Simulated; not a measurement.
# C (Fd-3m): Ga_C, q = +1

One charge state (+1) of a substitutional impurity in C (Fd-3m), run in a cell of 128 host atoms with 1 C taken out and 1 Ga put in.

Calculated with an electronic-structure code; plane-wave PAW DFT, PBEsol; relaxation and single points of a defect supercell at fixed charge in a uniform background.

**1. Set-up**

The cell holds 128 atoms: 127 C and 1 Ga. Its edges and angles: a = 10.052 Å, b = 10.052 Å, c = 10.052 Å, α = 60.0°, β = 60.0°, γ = 60.0°. It derives from C (space group Fd-3m). Nearest the centre at fractional (0.500, 0.500, 0.500): Ga85 at 0.00 Å, C86 at 1.54 Å, C54 at 1.54 Å, C78 at 1.54 Å, C84 at 1.54 Å, C53 at 2.51 Å, C55 at 2.51 Å, C83 at 2.51 Å. The cell carries charge +1.

The host's dielectric constants go in as inputs: 5.87 for the electrons alone, 5.87 with the ions, from a response run on this crystal (DFPT, PBEsol) at that run's own cell.

The cell's shortest repeat is 10.1 Å.

The run is spin-polarised, with the moment locked to 2 μB.

**2. Geometry, PBEsol**

Each atom starts 0.05 Å or so off its site in a random direction: a symmetric start keeps its symmetry, and would miss off-centre moves and Jahn–Teller distortions. Forces are taken at one point at (¼, ¼, ¼). The cell holds 1 electron fewer than the neutral one, with a uniform background that keeps it neutral on the whole. The moment is locked at 2 μB to get this spin state; other moments, where tried, are runs of their own.

File qp1_M2.relax/input.yaml:

```yaml
crystal:
  lattice:
    - [0.0, 7.10752372, 7.10752372]
    - [7.10752372, 0.0, 7.10752372]
    - [7.10752372, 7.10752372, 0.0]
  atoms:
    - { symbol: C, position: [0.0, 0.0, 0.0] }
    - { symbol: C, position: [0.0625, 0.0625, 0.0625] }
[... 19 atom lines left out ...]
    - { symbol: C, position: [0.0625, 0.5625, 0.5625] }
[... 1 atom line left out ...]
    - { symbol: C, position: [0.0625, 0.5625, 0.8125] }
[... 21 atom lines left out ...]
    - { symbol: C, position: [0.3125, 0.3125, 0.5625] }
    - { symbol: C, position: [0.25, 0.25, 0.75] }
    - { symbol: C, position: [0.3125, 0.3125, 0.8125] }
[... 3 atom lines left out ...]
    - { symbol: C, position: [0.3125, 0.5625, 0.3125] }
    - { symbol: C, position: [0.25, 0.5, 0.5] }
    - { symbol: C, position: [0.3125, 0.5625, 0.5625] }
    - { symbol: C, position: [0.25, 0.5, 0.75] }
    - { symbol: C, position: [0.3125, 0.5625, 0.8125] }
[... 2 atom lines left out ...]
    - { symbol: C, position: [0.25, 0.75, 0.25] }
    - { symbol: C, position: [0.3125, 0.8125, 0.3125] }
    - { symbol: C, position: [0.25, 0.75, 0.5] }
    - { symbol: C, position: [0.3125, 0.8125, 0.5625] }
    - { symbol: C, position: [0.25, 0.75, 0.75] }
[... 6 atom lines left out ...]
    - { symbol: C, position: [0.5625, 0.0625, 0.5625] }
[... 1 atom line left out ...]
    - { symbol: C, position: [0.5625, 0.0625, 0.8125] }
[... 3 atom lines left out ...]
    - { symbol: C, position: [0.5625, 0.3125, 0.3125] }
    - { symbol: C, position: [0.5, 0.25, 0.5] }
    - { symbol: C, position: [0.5625, 0.3125, 0.5625] }
    - { symbol: C, position: [0.5, 0.25, 0.75] }
    - { symbol: C, position: [0.5625, 0.3125, 0.8125] }
[... 1 atom line left out ...]
    - { symbol: C, position: [0.5625, 0.5625, 0.0625] }
    - { symbol: C, position: [0.5, 0.5, 0.25] }
    - { symbol: C, position: [0.5625, 0.5625, 0.3125] }
    - { symbol: Ga, position: [0.5, 0.5, 0.5] }
    - { symbol: C, position: [0.5625, 0.5625, 0.5625] }
    - { symbol: C, position: [0.5, 0.5, 0.75] }
    - { symbol: C, position: [0.5625, 0.5625, 0.8125] }
[... 1 atom line left out ...]
    - { symbol: C, position: [0.5625, 0.8125, 0.0625] }
    - { symbol: C, position: [0.5, 0.75, 0.25] }
    - { symbol: C, position: [0.5625, 0.8125, 0.3125] }
    - { symbol: C, position: [0.5, 0.75, 0.5] }
    - { symbol: C, position: [0.5625, 0.8125, 0.5625] }
[... 7 atom lines left out ...]
    - { symbol: C, position: [0.8125, 0.0625, 0.5625] }
[... 4 atom lines left out ...]
    - { symbol: C, position: [0.75, 0.25, 0.25] }
    - { symbol: C, position: [0.8125, 0.3125, 0.3125] }
    - { symbol: C, position: [0.75, 0.25, 0.5] }
    - { symbol: C, position: [0.8125, 0.3125, 0.5625] }
    - { symbol: C, position: [0.75, 0.25, 0.75] }
[... 2 atom lines left out ...]
    - { symbol: C, position: [0.8125, 0.5625, 0.0625] }
    - { symbol: C, position: [0.75, 0.5, 0.25] }
    - { symbol: C, position: [0.8125, 0.5625, 0.3125] }
    - { symbol: C, position: [0.75, 0.5, 0.5] }
[... 5 atom lines left out ...]
    - { symbol: C, position: [0.75, 0.75, 0.25] }
[... 4 atom lines left out ...]
    - { symbol: C, position: [0.8125, 0.8125, 0.8125] }
  host:
    repeats: [4, 4, 4]
    atoms:
      - { symbol: C, position: [0.0, 0.0, 0.0] }
      - { symbol: C, position: [0.25, 0.25, 0.25] }
total_charge: 1
basis:
  ecutwfc: 420
  xc_grid: 2
hamiltonian:
  xc: pbesol
  pseudopotentials: { kind: paw, paw: { folder: soft_1 }, xc_functional: pbe }
kpoints:
  mp_grid: { grid: [1, 1, 1], shift: [0.25, 0.25, 0.25] }
magnetization:
  spin_polarized: true
  initial_magnetization: 2
  spin_locking: { lock_magnetization: hard }
scf:
  occupations: { method: fixed }
  max_iter: 80
output:
  forces: true
  charged_corrections:
    epsilon: 5.87
    static_epsilon: 5.87
    defect_position: [0.5, 0.5, 0.5]
relax:
  f_tol: 0.02
  max_steps: 80
  random_displacement: { amplitude: 0.05, seed: 3445 }
checkpoint:
  write: "../qp1_M2.relax.run"
  compress: false
  write_wavefunctions: true
  write_every: 100000
```

The run is started by

```bash
$ dft run input.yaml --threads 4 --pin off --max-ram 7536MiB --backend cpu --events-out ev --progress --plain --runs-dir out
```

Numbers of over 12 decimals in the logs are rounded to 6 here.

The program printed:

```text
[... repeated set-up lines and file paths are left out, and long positions are rounded to six places ...]
Engine: dft, aarch64-unknown-linux-gnu
Pseudopotentials: kind: paw
Pseudopotential: C, paw, valence charge 4, recommended cutoff 420 eV (normal), soft_1/C.paw
Pseudopotential: Ga, paw, valence charge 13, recommended cutoff 420 eV (normal), soft_1/Ga.paw
Functional definition: PBEsol
  exchange = pbesol_x
  correlation = pbesol_c
Crystal: 128 atoms, lattice volume = 718.100 Å³
Basis set: ecut = 420 eV, 14163 PW (Γ), exchange–correlation on 144×144×144 points (8 copies of the dense FFT grid, shifted against one another)
Bands: 389, of which v1, the nominal top of the filled ones, is band 260 counted from 1 (259 counted from 0)
Symmetry: 1 space group operations
k-points: 1
Non-local potential: C, projectors of the file, l = 0: 2, l = 1: 2, l = 2: 1
Non-local potential: Ga, projectors of the file, l = 0: 2, l = 1: 2, l = 2: 3, l = 3: 1
PAW form: soft (Blöchl's): semilocal exchange-correlation on the pseudo side does not see the compensation charge
PAW frozen core: C, regenerated for the run's functional, and the local potential with it (the file was generated under x = pbe(κ = 0.804, μ = 0.219515), c = pbe(β = 0.066725))
PAW frozen core: Ga, regenerated for the run's functional, and the local potential with it (the file was generated under x = pbe(κ = 0.804, μ = 0.219515), c = pbe(β = 0.066725))
PAW one-centre angular grid: C, 110 points (default); XC on 64 Gauss nodes
PAW one-centre angular grid: Ga, 590 points (default); XC on 64 Gauss nodes
Initial density: superposition of atomic densities (chi_scale 0.1, normalization cell, long waves kept (reshape's long-wave potential 0.33 eV rms))
Starting moments: Σ|m| = 2 μB on 128 of 128 sites
Initial wavefunctions: pseudopotential atomic-orbital guess
Functional: x = pbesol(κ = 0.804, μ = 0.123457), c = pbesol(β = 0.046)
SCF iter   1: F=—  HF=-35100.940957 eV  |F-HF|=—  |Δ(HF+E_count)|=         —  Δρ=7.31e-2 (↑7.31e-2 ↓7.19e-2)  dr2=1.30e2  dr2_m=1.52e-2  M=2.000 μB ∫|m|=2.001 μB  β_m=0.30  ethr=3.10e-3  ⟨swp⟩=4.0  Hψ=2634  notcnv=0  defer=242
preconditioner: auto → Resta (q_TF=auto, 2.585 Å⁻¹)  ε∞=4.3  [insulator: Δε(μ)=0.173 eV  Ē_g=17.403 eV  n_scr=180 (ndim 8)  ℏωp=31.6 eV  f_vac=0.000  ε∞_Penn≈4.3]
spin=Collinear: Resta preconditioning applied to the charge; magnetization (m = ρ↑ − ρ↓) channel mixes plain (no charge-response kernel on spin).
SCF iter   2: F=—  HF=-35078.009553 eV  |F-HF|=—  |Δ(HF+E_count)|=    2.29e1  Δρ=5.21e-2 (↑5.21e-2 ↓5.10e-2)  dr2=6.21e1  dr2_m=7.31e-3  M=2.000 μB ∫|m|=2.004 μB  β_m=0.64  ethr=3.10e-3  ⟨swp⟩=2.0  Hψ=1303  notcnv=0  defer=250
SCF iter   3: F=—  HF=-35055.990131 eV  |F-HF|=—  |Δ(HF+E_count)|=    2.20e1  Δρ=7.95e-3 (↑7.04e-3 ↓7.95e-3)  dr2=1.19e0  dr2_m=4.04e-2  M=2.000 μB ∫|m|=2.036 μB  β_m=0.66  ethr=3.10e-3  ⟨swp⟩=3.0  Hψ=1077  notcnv=0  defer=247
SCF iter   4: F=—  HF=-35055.772970 eV  |F-HF|=—  |Δ(HF+E_count)|=   2.17e-1  Δρ=4.05e-3 (↑3.42e-3 ↓4.05e-3)  dr2=2.31e-1  dr2_m=4.23e-3  M=2.000 μB ∫|m|=2.036 μB  β_m=0.61  ethr=2.29e-4  ⟨swp⟩=2.5  Hψ=1288  notcnv=0  defer=250
SCF iter   5: F=—  HF=-35055.722967 eV  |F-HF|=—  |Δ(HF+E_count)|=   5.00e-2  Δρ=1.46e-3 (↑1.25e-3 ↓1.46e-3)  dr2=5.19e-2  dr2_m=5.45e-4  M=2.000 μB ∫|m|=2.036 μB  β_m=0.64  ethr=4.45e-5  ⟨swp⟩=3.0  Hψ=1247  notcnv=0  defer=254
SCF iter   6: F=—  HF=-35055.723406 eV  |F-HF|=—  |Δ(HF+E_count)|=   4.39e-4  Δρ=7.74e-4 (↑5.61e-4 ↓7.74e-4)  dr2=1.10e-2  dr2_m=4.11e-4  M=2.000 μB ∫|m|=2.038 μB  β_m=0.69  ethr=9.98e-6  ⟨swp⟩=3.0  Hψ=1025  notcnv=0  defer=254
SCF iter   7: F=—  HF=-35055.725623 eV  |F-HF|=—  |Δ(HF+E_count)|=   2.22e-3  Δρ=2.20e-4 (↑1.84e-4 ↓2.20e-4)  dr2=8.29e-4  dr2_m=2.68e-5  M=2.000 μB ∫|m|=2.038 μB  β_m=0.71  ethr=2.12e-6  ⟨swp⟩=3.0  Hψ=997  notcnv=0  defer=254
SCF iter   8: F=—  HF=-35055.725246 eV  |F-HF|=—  |Δ(HF+E_count)|=   3.77e-4  Δρ=4.29e-5 (↑4.00e-5 ↓4.29e-5)  dr2=2.46e-5  dr2_m=9.54e-7  M=2.000 μB ∫|m|=2.038 μB  β_m=0.82  ethr=1.59e-7  ⟨swp⟩=3.0  Hψ=1298  notcnv=0  defer=254
SCF iter   9: F=—  HF=-35055.725274 eV  |F-HF|=—  |Δ(HF+E_count)|=   2.78e-5  Δρ=1.24e-5 (↑1.08e-5 ↓1.24e-5)  dr2=2.42e-6  dr2_m=6.41e-8  M=2.000 μB ∫|m|=2.038 μB  β_m=0.87  ethr=1.92e-9  ⟨swp⟩=4.0  Hψ=1852  notcnv=0
SCF iter  10: F=-35055.725274 eV  HF=-35055.725274 eV  |F-HF|=2.63e-7  |Δ(HF+E_count)|=   4.69e-7  Δρ=3.88e-6 (↑2.81e-6 ↓3.88e-6)  dr2=3.65e-7  dr2_m=1.02e-8  M=2.000 μB ∫|m|=2.038 μB  ethr=4.65e-10  ⟨swp⟩=3.0  Hψ=1741  notcnv=0
SCF 1 converged in 10 iterations: F = -35055.725274 eV  dr2 = 3.65e-7
  greatest PAW one-centre occupation: 1.000 electrons in one spin orbital (limit 2), on the Ga atom at site 84 (counted from 0), in its partial waves of l = 2
relax step   1: F+E_penalty+E_count = -35055.72527415 eV  Δ(F+E_penalty+E_count) = +0.000e0 eV  max|allowed force component| = 1.290e1 eV/Å  Δτ_max = 0.0000 Å  (10 SCF iters, dr2 threshold 1.00e-5 eV, accepted)
[... the SCF cycles and remarks between the steps are left out from here to the last step ...]
relax step   2: F+E_penalty+E_count = -35068.23769256 eV  Δ(F+E_penalty+E_count) = -1.251e1 eV  max|allowed force component| = 5.236e0 eV/Å  Δτ_max = 0.1476 Å  (6 SCF iters, dr2 threshold 1.00e-4 eV, accepted)
relax step   3: F+E_penalty+E_count = -35071.37159054 eV  Δ(F+E_penalty+E_count) = -3.134e0 eV  max|allowed force component| = 8.537e-1 eV/Å  Δτ_max = 0.1542 Å  (6 SCF iters, dr2 threshold 1.00e-4 eV, accepted)
relax step   4: F+E_penalty+E_count = -35071.38175921 eV  Δ(F+E_penalty+E_count) = -1.017e-2 eV  max|allowed force component| = 4.651e-1 eV/Å  Δτ_max = 0.0361 Å  (5 SCF iters, dr2 threshold 4.55e-5 eV, accepted)
relax step   5: F+E_penalty+E_count = -35071.41711810 eV  Δ(F+E_penalty+E_count) = -3.536e-2 eV  max|allowed force component| = 1.605e-1 eV/Å  Δτ_max = 0.0244 Å  (5 SCF iters, dr2 threshold 1.35e-5 eV, accepted)
relax step   6: F+E_penalty+E_count = -35071.41942393 eV  Δ(F+E_penalty+E_count) = -2.306e-3 eV  max|allowed force component| = 5.971e-2 eV/Å  Δτ_max = 0.0037 Å  (4 SCF iters, dr2 threshold 3.07e-6 eV, accepted)
relax step   7: F+E_penalty+E_count = -35071.41977560 eV  Δ(F+E_penalty+E_count) = -3.517e-4 eV  max|allowed force component| = 1.922e-2 eV/Å  Δτ_max = 0.0024 Å  (5 SCF iters, dr2 threshold 4.24e-7 eV, accepted)
iter 1 solved again at ethr=2.30e-12 eV; its pass at ethr=3.10e-3 eV (dr2=1.19e-8 eV) is discarded
SCF iter   1: F=—  HF=-35071.419776 eV  |F-HF|=—  |Δ(HF+E_count)|=         —  Δρ=8.89e-7 (↑7.66e-7 ↓8.89e-7)  dr2=1.19e-8  dr2_m=3.63e-10  M=2.000 μB ∫|m|=2.073 μB  β_m=0.30  ethr=2.30e-12  ⟨swp⟩=2.5  Hψ=2034  notcnv=0  defer=241
SCF iter   2: F=-35071.419776 eV  HF=-35071.419776 eV  |F-HF|=1.48e-9  |Δ(HF+E_count)|=   7.76e-9  Δρ=4.26e-7 (↑3.76e-7 ↓4.26e-7)  dr2=2.38e-9  dr2_m=1.89e-10  M=2.000 μB ∫|m|=2.073 μB  ethr=2.29e-12  ⟨swp⟩=3.0  Hψ=1728  notcnv=0
SCF 8 converged in 2 iterations: F = -35071.419776 eV  dr2 = 2.38e-9
relax step   8: F+E_penalty+E_count = -35071.41977562 eV  Δ(F+E_penalty+E_count) = -1.550e-8 eV  max|allowed force component| = 1.924e-2 eV/Å  Δτ_max = 0.0000 Å  (2 SCF iters, accepted)
NSCF: frozen V_eff on 1 k-points
the band table was solved once a step of the walk had ended and its energy, with any forces and stress, was formed, with the checks that follow a solve (3678 applications of the Hamiltonian). They found nothing against the state; [...]
SCF converged after 2 iterations
Magnetization: 2.0000 μB (261.0000 up, 259.0000 down)
Absolute magnetization: 2.0775 μB (∫|ρ↑−ρ↓|, with the PAW one-centre terms)
Spin contamination: 0.0016 ħ² per cell (⟨S²⟩ above its minimum at these occupations)
Per-site moments (μB) at R_I (Å): [(0.000943423, 0.634222), (0.00339481, 0.634205), (0.000974717, 0.633729), [... 125 left out ...]
Free energy (F): -35071.419776 eV
Harris-Foulkes:  -35071.419776 eV  (|F-HF|=1.48e-9)
Internal energy: -35071.419776 eV  (E = F + TS)
E sigma→0 (E₀):  -35071.419776 eV
Fermi energy:    13.854206 (↑ 13.854206, ↓ 13.634843) eV
--- Per-component energies (eV) ---
  E_band       = 2353.660031
  E_kinetic    = 11568.987429
  E_local      = -8275.956905  (includes V_loc(G=0)·N_el)
  E_nonlocal   = 2826.230932
  E_hartree    = 2578.361251
  E_xc         = -6091.566919
  E_vxc        = -7524.980225  (∫ρ·V_xc dr)
  E_paw        = -14154.004463  (= ΣΔE_a)
  E_vpaw       = -1397.347323  (= ΣTr[D̂ρ^β])
  E_aug_tail   = 0.002372  (compensation charges beyond the density's cutoff)
  E_ewald      = -23527.016213
  E_core_change = 3.542741  (= ΣΔE_core)
  E_smearing   = -0.000000  (= −TS)
  E_closure    = 0.000000  (closes the sum)
  E_deformation_potential = 22.058377  (in the stress; not in F)
  Σ components = -35071.419776   (vs F -35071.419776, Δ=0.00e0)
--- Forces (eV/Å), atoms counted from 1 ---
  atom   1  C     -0.00027179     0.00014537     0.00057867
  atom   2  C      0.00047646    -0.00020286    -0.00005270
  [... 50 atoms left out ...]
  atom  53  C      0.00569004     0.00083109     0.00032308
  atom  54  C      0.00822460    -0.00088361    -0.00507338
  atom  55  C     -0.00387280     0.00023618     0.00209758
  [... 5 atoms left out ...]
  atom  61  C      0.00005960     0.00120877    -0.00296371
  [... 16 atoms left out ...]
  atom  78  C      0.00280130     0.01745134    -0.00585671
  atom  79  C      0.00164725    -0.00530217     0.00333789
  [... 4 atoms left out ...]
  atom  84  C      0.00301812    -0.00073198    -0.00478272
  atom  85  Ga    -0.01884964    -0.01835591     0.01491993
  atom  86  C     -0.00529063     0.00694216    -0.01924071
  atom  87  C      0.00475907     0.00181879     0.00460233
  [... 41 atoms left out ...]
  max |Σ_I F_I| component: 4.19e-5 eV/Å
--- Charged-cell corrections in eV (Makov–Payne, q = +1.000 e, ε = 5.870) ---
  F (periodic)     = -35071.419776  (uncorrected; the corrections below are reported, never added to it)
  E_corr1          = +0.395605  (monopole, q²α_M/2εL)
  F Makov-Payne    = -35071.024171  (F + E_corr1; no measured alignment; for a localised charge, not one spread in a band: unchecked)
  no potential alignment in this run, which stands beside a crystal: run the host's input off dft write-host-input, and read the two finished runs by dft place-levels (neither reads a slab, a wire or a sheet, whose cell leaves a vacuum)
--- Band table (eV) ---
  k-point 0 ↑: bands = ["-7.9182", "-7.0486", "-6.5273", "-6.5271", [... 381 left out ...] "24.6134", "24.6139", "24.6511", "24.6870"]
  k-point 0 ↓: bands = ["-7.8947", "-7.0275", "-6.4966", "-6.4964", [... 381 left out ...] "24.6397", "24.6402", "24.6757", "24.7084"]
--- Relaxed structure (8 steps of the walk, 8 accepted, 0 SCFs on fresh bases) ---
  F+E_penalty+E_count = -35071.41977562 eV   max|allowed force component| = 1.924e-2 eV/Å
  atoms:
    - { symbol: C, position: [0.000434, -0.000731, 5.6632084929483486e-5] }
    - { symbol: C, position: [0.062922, 0.061748, 0.062539] }
    [... 50 atoms left out ...]
    - { symbol: C, position: [0.245234, 0.500015, 0.500811] }
    - { symbol: C, position: [0.281273, 0.571326, 0.572097] }
    - { symbol: C, position: [0.246662, 0.499747, 0.753061] }
    [... 5 atoms left out ...]
    - { symbol: C, position: [0.246691, 0.752269, 0.500521] }
    [... 16 atoms left out ...]
    - { symbol: C, position: [0.572475, 0.280129, 0.572052] }
    - { symbol: C, position: [0.500912, 0.245500, 0.753043] }
    [... 4 atoms left out ...]
    - { symbol: C, position: [0.572499, 0.571310, 0.280963] }
    - { symbol: Ga, position: [0.501457, 0.500295, 0.501313] }
    - { symbol: C, position: [0.573034, 0.571928, 0.572559] }
    - { symbol: C, position: [0.502146, 0.500985, 0.753995] }
    [... 41 atoms left out ...]
```

The job ended after 4.3 min (4 threads of Arm Neoverse V1, shared host; peak memory 3.4 GiB).

Step by step:

```csv
step,energy less that of the first step (eV),largest force component (eV/Å)
1,0.0000,12.8954
2,-12.5124,5.2358
3,-15.6463,0.8537
4,-15.6565,0.4651
5,-15.6918,0.1605
6,-15.6942,0.0597
7,-15.6945,0.0192
8,-15.6945,0.0192
```

The atoms that moved most (Å, from the sites as typed, ahead of the random displacement, the mean shift of all atoms taken out):

```csv
atom,dx,dy,dz,length
C54,0.135,-0.158,-0.158,0.261
C78,-0.158,0.135,-0.158,0.261
C84,-0.157,-0.157,0.135,0.260
C86,0.143,0.142,0.143,0.248
C93,0.040,0.024,0.040,0.061
C117,0.024,0.040,0.040,0.061
C87,0.040,0.040,0.024,0.061
C77,-0.032,0.010,-0.032,0.047
```

The largest force component ends at 0.0192 eV/Å, within the tolerance of 0.02 eV/Å. The energy fell by 15.69 eV, counted from the randomly displaced start.

Neighbours of Ga85 at the end:

```csv
atom,distance (Å)
C86,1.760
C78,1.807
C54,1.808
C84,1.809
C79,2.546
C55,2.546
C87,2.547
C61,2.547
C109,2.547
C91,2.548
C115,2.548
C117,2.548
C93,2.548
C53,2.579
C77,2.580
C83,2.580
```

(Continued in part 2 of 2.)

[Logs are printed without paths, hosts, clocks, repeated set-up lines and the standing remarks that a program may print on its own settings, such as how far it seeks lower states.]

[Hosts, paths, dates, database ids (printed as entryN), source tags and the programs' standing remarks are cut or masked in the printed files.]

[A defect's name tells the site on which it was built; relaxed atoms can leave that site.]

[For some hosts the program warned that the k-mesh of the response run may be too coarse for force constants and the static dielectric constant; such warnings are not shown here.]
